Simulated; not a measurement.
## HfN (Fm-3m): energy less the reference against volume, fitted and tested on a withheld row

The database entry behind the starting cell differs from later determinations by our own check (about 0.3 % short), so it need not match the best structure at ambient conditions.

System: HfN (Fm-3m), 1 N and 1 Hf in the cell. From the study “HfN (Fm-3m): zone-centre modes under pressure”.

Method: DFT PBEsol, scalar-relativistic, plane waves, PAW; PAW set soft_1. Settings shared by all rows: cutoff 420 eV, 16×16×16 k-mesh. Spin-orbit coupling is left out, which can matter for the heavy elements here. The runs are without spin polarisation, although the cell has an odd electron count. The PAW files were made for PBE; the program adapts parts of them to the functional of the run, but their partial waves stay those of PBE, an approximation that was not tested in this session. Only the zone centre was solved, so an instability at another wavevector cannot show here.

Each row is one cell with its response, relaxed at fixed volume as far as symmetry leaves anything free; energies are extrapolated to zero smearing, and E0 is that at rest; shape and atoms are relaxed in each cell where symmetry leaves them free; all runs use 16×16×16 k points and Methfessel-Paxton smearing of 0.2 eV.

The table, with one value held back:

```csv
volume (Å³/atom),energy less the reference (meV/atom)
10.263,121.7
10.491,75.0
10.719,40.6
10.947,17.4
11.175,4.2
11.289,1.0
11.403,0.0
11.631,?
11.859,15.1
12.087,32.8
```

Q: Choose a law, fit it, and give the withheld energy less the reference (volume = 11.631 Å³/atom).

**Law.** Energy against volume follows the Birch–Murnaghan form, which is a polynomial in the Eulerian strain: third order, a cubic in t = (V/11.289)^(−2/3) − 1. In symbols, E = c0 + c1 t + c2 t² + c3 t³, with energy less the reference in meV/atom.

**Fit.** Least squares on 9 rows gives c0 = 1.0277, c1 = 309.491, c2 = 23135.6 and c3 = 3118.74.

```csv
volume (Å³/atom),t,computed,fit,computed − fit
10.263,0.065583,121.7,121.72,-0.02
10.491,0.050088,75.0,74.96,0.04
10.719,0.035144,40.6,40.61,-0.01
10.947,0.020721,17.4,17.40,0.00
11.175,0.0067894,4.2,4.20,0.00
11.289,0,1.0,1.03,-0.03
11.403,-0.0066761,0.0,-0.01,0.01
11.859,-0.032306,15.1,15.07,0.03
12.087,-0.044513,32.8,32.82,-0.02
```

The slope vanishes at t = -0.006698, so the minimum lies at V = 11.289 × (1 + t)^(−3/2) = 11.4 Å³/atom. There B = V d²E/dV² = (4/9)(1 + t)² (d²E/dt²) / V = 284 GPa.

**Prediction.** At volume = 11.631 Å³/atom, t = -0.0197, so the law predicts 3.89 meV/atom. The computed value is 3.9 meV/atom, within one unit of its last digit of the prediction. The row lies between fitted rows, so this is an interpolation. The miss is of the size of the rounding of the printed values.

Measured cost of this study's runs, whether or not they are used above (PBEsol, HfN, 2 atoms, k-mesh 16×16×16, cutoff 420 eV), all on 4 threads of Intel Xeon Platinum 8375C at 2.90GHz (Ice Lake), shared host:

| run | runs | wall time |
| --- | --- | --- |
| cell relaxation | 2 | 3.9 to 4.1 s each |
| DFPT phonons | 10 | 10 to 11 s each |
| SCF | 9 | 0.99 to 1.2 s each |

[Logs are printed without paths, hosts, clocks, repeated set-up lines and the standing remarks that a program may print on its own settings, such as how far it seeks lower states.]

[Hosts, paths, dates, database ids (printed as entryN), source tags and the programs' standing remarks are cut or masked in the printed files.]
